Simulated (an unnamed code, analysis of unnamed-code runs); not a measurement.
# A hop of Cd in Cd2P3Cl (C2/c), charge −2, part 3 of 3

How high is the barrier when Cd changes place in Cd2P3Cl (C2/c)? The case: V_Cd hop (3.6 Å), charge −2, in a cell of 48 host atoms with 1 Cd taken out.

unnamed code; plane-wave PAW DFT, PBEsol; nudged elastic band between two relaxed defect structures at fixed charge in a uniform background.

So far, barrier forward (eV): step 4 (nudged elastic band, charge −2) 0.0460.

### Step 5. Saddle search from image 1

A minimum-mode search from an image of the band needs no end points, and checks the top by another method.

This step: plane-wave PAW DFT, PBEsol; minimum-mode saddle search in a defect supercell, started from an image of the band.

qm2.saddle/input.yaml

```yaml
crystal:
  lattice:
    - [-1.39544628, 8.97121943, 7.37661075]
    - [6.55766983, 0.0, 7.35792969]
    - [7.95311611, 8.97121943, -0.01868106]
  atoms:
    - { symbol: Cd, position: [0.34069277, 0.93578559, 0.30884182] }
    - { symbol: Cd, position: [0.35418304, 0.94847543, 0.79136836] }
    - { symbol: Cd, position: [0.85207094, 0.42594864, 0.30506022] }
    - { symbol: Cd, position: [0.84445894, 0.44510842, 0.80520261] }
    - { symbol: Cd, position: [0.06193053, 0.15629428, 0.08722421] }
    - { symbol: Cd, position: [0.05045668, 0.15653798, 0.5976234] }
    - { symbol: Cd, position: [0.52448805, 0.58243603, 0.1598741] }
    - { symbol: Cd, position: [0.5571437, 0.66803553, 0.58373386] }
    - { symbol: Cd, position: [0.14453656, 0.55568638, 0.20220337] }
    - { symbol: Cd, position: [0.15905829, 0.55174805, 0.6880069] }
    - { symbol: Cd, position: [0.65020329, 0.07145027, 0.19406917] }
    - { symbol: Cd, position: [0.64715357, 0.05179773, 0.70630075] }
    - { symbol: Cd, position: [0.44506133, 0.33348649, 0.91705799] }
    - { symbol: Cd, position: [0.93733125, 0.84502376, 0.40952894] }
    - { symbol: Cd, position: [0.95147571, 0.84429333, 0.9018657] }
    - { symbol: P, position: [0.29060518, 0.73175417, 0.15749755] }
    - { symbol: P, position: [0.30274908, 0.72743317, 0.65216991] }
    - { symbol: P, position: [0.80956071, 0.22802366, 0.15218839] }
    - { symbol: P, position: [0.79851164, 0.23222682, 0.65079579] }
    - { symbol: P, position: [0.41179973, 0.05127067, 0.05417149] }
    - { symbol: P, position: [0.39030587, 0.08953191, 0.5439567] }
    - { symbol: P, position: [0.89947625, 0.56764577, 0.05239359] }
    - { symbol: P, position: [0.90557496, 0.56264676, 0.55255907] }
    - { symbol: P, position: [0.18804904, 0.76814647, 0.35545663] }
    - { symbol: P, position: [0.20354128, 0.76566535, 0.84883882] }
    - { symbol: P, position: [0.6927379, 0.27706222, 0.34497901] }
    - { symbol: P, position: [0.69915899, 0.26933399, 0.84761804] }
    - { symbol: P, position: [0.10429138, 0.43117085, 0.45103793] }
    - { symbol: P, position: [0.09585806, 0.43727126, 0.94464952] }
    - { symbol: P, position: [0.58742815, 0.9513203, 0.44692099] }
    - { symbol: P, position: [0.60826109, 0.91301112, 0.95638486] }
    - { symbol: P, position: [0.28360472, 0.97039185, 0.02079696] }
    - { symbol: P, position: [0.27396265, 0.97311159, 0.52913745] }
    - { symbol: P, position: [0.77202828, 0.47309072, 0.02982374] }
    - { symbol: P, position: [0.77913369, 0.47620256, 0.52183505] }
    - { symbol: P, position: [0.2452828, 0.51888483, 0.46193653] }
    - { symbol: P, position: [0.22185641, 0.52246636, 0.97730564] }
    - { symbol: P, position: [0.71820441, 0.03607037, 0.47464509] }
    - { symbol: P, position: [0.72631352, 0.02504949, 0.97427072] }
    - { symbol: Cl, position: [0.07340971, 0.2005166, 0.29108037] }
    - { symbol: Cl, position: [0.04885023, 0.1863078, 0.81204725] }
    - { symbol: Cl, position: [0.54642513, 0.68788908, 0.31646217] }
    - { symbol: Cl, position: [0.56234401, 0.69841662, 0.79369805] }
    - { symbol: Cl, position: [0.46188707, 0.33110037, 0.16172821] }
    - { symbol: Cl, position: [0.43801814, 0.29822003, 0.7107566] }
    - { symbol: Cl, position: [0.93616823, 0.79913934, 0.20261217] }
    - { symbol: Cl, position: [0.95032791, 0.81118507, 0.6921811] }
total_charge: -2
basis:
  ecutwfc: 420
  xc_grid: 2
hamiltonian:
  xc: pbesol
kpoints:
  mp_grid: { grid: [1, 1, 1] }
scf:
  occupations: { method: fixed }
  max_iter: 80
output:
  forces: true
saddle:
  mode_guess:
    - [-0.0153, 0.0135, 0.0003]
    - [-0.0383, 0.0367, -0.003]
[... 4 atom lines left out ...]
    - [0.0739, 0.4179, -0.8145]
[... 3 atom lines left out ...]
    - [-0.0767, 0.0573, 0.0214]
[... 4 atom lines left out ...]
    - [0.0203, 0.0228, -0.0216]
[... 1 atom line left out ...]
    - [-0.0661, 0.0141, 0.0402]
[... 2 atom lines left out ...]
    - [0.0002, -0.0029, -0.0154]
[... 2 atom lines left out ...]
    - [0.04, -0.0284, 0.0046]
[... 1 atom line left out ...]
    - [-0.0585, -0.0004, 0.0591]
[... 7 atom lines left out ...]
    - [0.0631, -0.0275, -0.0442]
[... 1 atom line left out ...]
    - [-0.0036, -0.026, 0.0301]
[... 5 atom lines left out ...]
    - [0.0474, 0.0564, -0.1007]
[... 1 atom line left out ...]
    - [0.0328, 0.0733, 0.0702]
[... 2 atom lines left out ...]
    - [-0.0268, -0.0028, 0.0194]
  f_tol: 0.05
  max_steps: 30
  order_check: false
  dr2_threshold: 1.0e-08
```

The run is started by

```
$ dft run input.yaml --threads 4 --pin off --max-ram 7536MiB --backend cpu --events-out ev --progress --plain --runs-dir out
```

Numbers of over 12 decimals in the logs are rounded to 6 here.

Output:

```text
[...]
Warning: saddle: disabling space-group detection — the unstable mode generally breaks the start geometry's symmetry, and a symmetrised force would hide it, so no spatial operation reduces the k-mesh or symmetrises the density; [...]
[...]
saddle search: every force call converges dr2 to 1.0e-8 eV
Crystal: 47 atoms, lattice volume = 1052.162 Å³
Basis set: ecut = 420 eV, 20537 PW (Γ), exchange–correlation on 160×144×162 points (8 copies of the dense FFT grid, shifted against one another)
Bands: 287, of which v1, the nominal top of the filled ones, is band 239 counted from 1 (238 counted from 0)
Symmetry: 1 space group operations
k-points: 1
[...]
SCF iter   1: F=—  HF=-149009.777681 eV  |F-HF|=—  |Δ(HF+E_count)|=         —  Δρ=2.15e-2  dr2=5.17e0  ethr=1.77e-3  ⟨swp⟩=6.0  Hψ=1006  notcnv=0  defer=46
[...]
- { symbol: P, position: [0.245356, 0.519134, 0.461606] }
    - { symbol: P, position: [0.221542, 0.522501, 0.977238] }
    - { symbol: P, position: [0.718115, 0.036521, 0.474386] }
    - { symbol: P, position: [0.726647, 0.025254, 0.973857] }
    - { symbol: Cl, position: [0.073059, 0.200570, 0.291239] }
    - { symbol: Cl, position: [0.048738, 0.186442, 0.812140] }
    - { symbol: Cl, position: [0.546862, 0.686673, 0.317520] }
    - { symbol: Cl, position: [0.562434, 0.698625, 0.793928] }
    - { symbol: Cl, position: [0.460159, 0.329008, 0.163445] }
    - { symbol: Cl, position: [0.437495, 0.298203, 0.710738] }
    - { symbol: Cl, position: [0.935351, 0.798918, 0.203056] }
    - { symbol: Cl, position: [0.950835, 0.811992, 0.691207] }
  unstable mode:
  mode_guess:
    - [-0.00555388, -0.01687413, 0.02528305]
    - [-0.03606865, 0.01747129, 0.01137451]
    - [-0.00641640, -0.00397375, 0.05308503]
    - [0.07297191, -0.04342383, 0.02989092]
    - [-0.05707973, 0.00030074, 0.04759308]
[...]
- [0.02086553, 0.05240680, -0.13766964]
    - [0.01189326, -0.03925064, 0.01424420]
    - [0.06047443, -0.02676335, 0.01248877]
    - [-0.02858780, -0.02006355, 0.01384443]
[key lines of the parts left out:]
SCF converged after 5 iterations
Free energy (F): -149008.092339 eV
Fermi energy:    7.322155 eV
```

The job ended after 4.3 min (4 threads of Arm Neoverse V1, shared host; peak memory 1.3 GiB).

Numbers from this step:

| Property | Result |
| --- | --- |
| free energy | -149008.0923 eV |
| barrier forward | 0.04554 eV |
| barrier of band | 0.04596 eV |

This gives 0.046 eV against the band's 0.046 eV: both methods end at the same energy.

### Step 6. What came out

| Quantity | Value |
| --- | --- |
| barrier forward | 0.05 eV (in doubt, see below) |
| barrier backward | 0.05 eV |
| end less start | 0.00 eV |
| hop length | 3.29 Å |
| band iterations, as the log counts them | 6 |
| saddle search from image 1 | 0.05 eV |

In words: The top of the band lies 0.05 eV above the start and 0.05 eV above the end, which are alike in energy and neighbours. The path has 2 maxima, and only the highest was climbed. An image after the top lies under the end, so a lower structure than the end lies on the path. No image-charge correction is applied; it largely cancels along a path if the charge stays localised alike. What this leaves open: sampling at the zone centre alone can move energies of charged and open-shell states by tenths of an eV or more in cells of this size; spin–orbit coupling, which can matter with heavy atoms, is left out.

[Logs are printed without paths, hosts, clocks, repeated set-up lines and the standing remarks that a program may print on its own settings, such as how far it seeks lower states.]

[Hosts, paths, dates, database ids (printed as entryN), source tags and the programs' standing remarks are cut or masked in the printed files.]
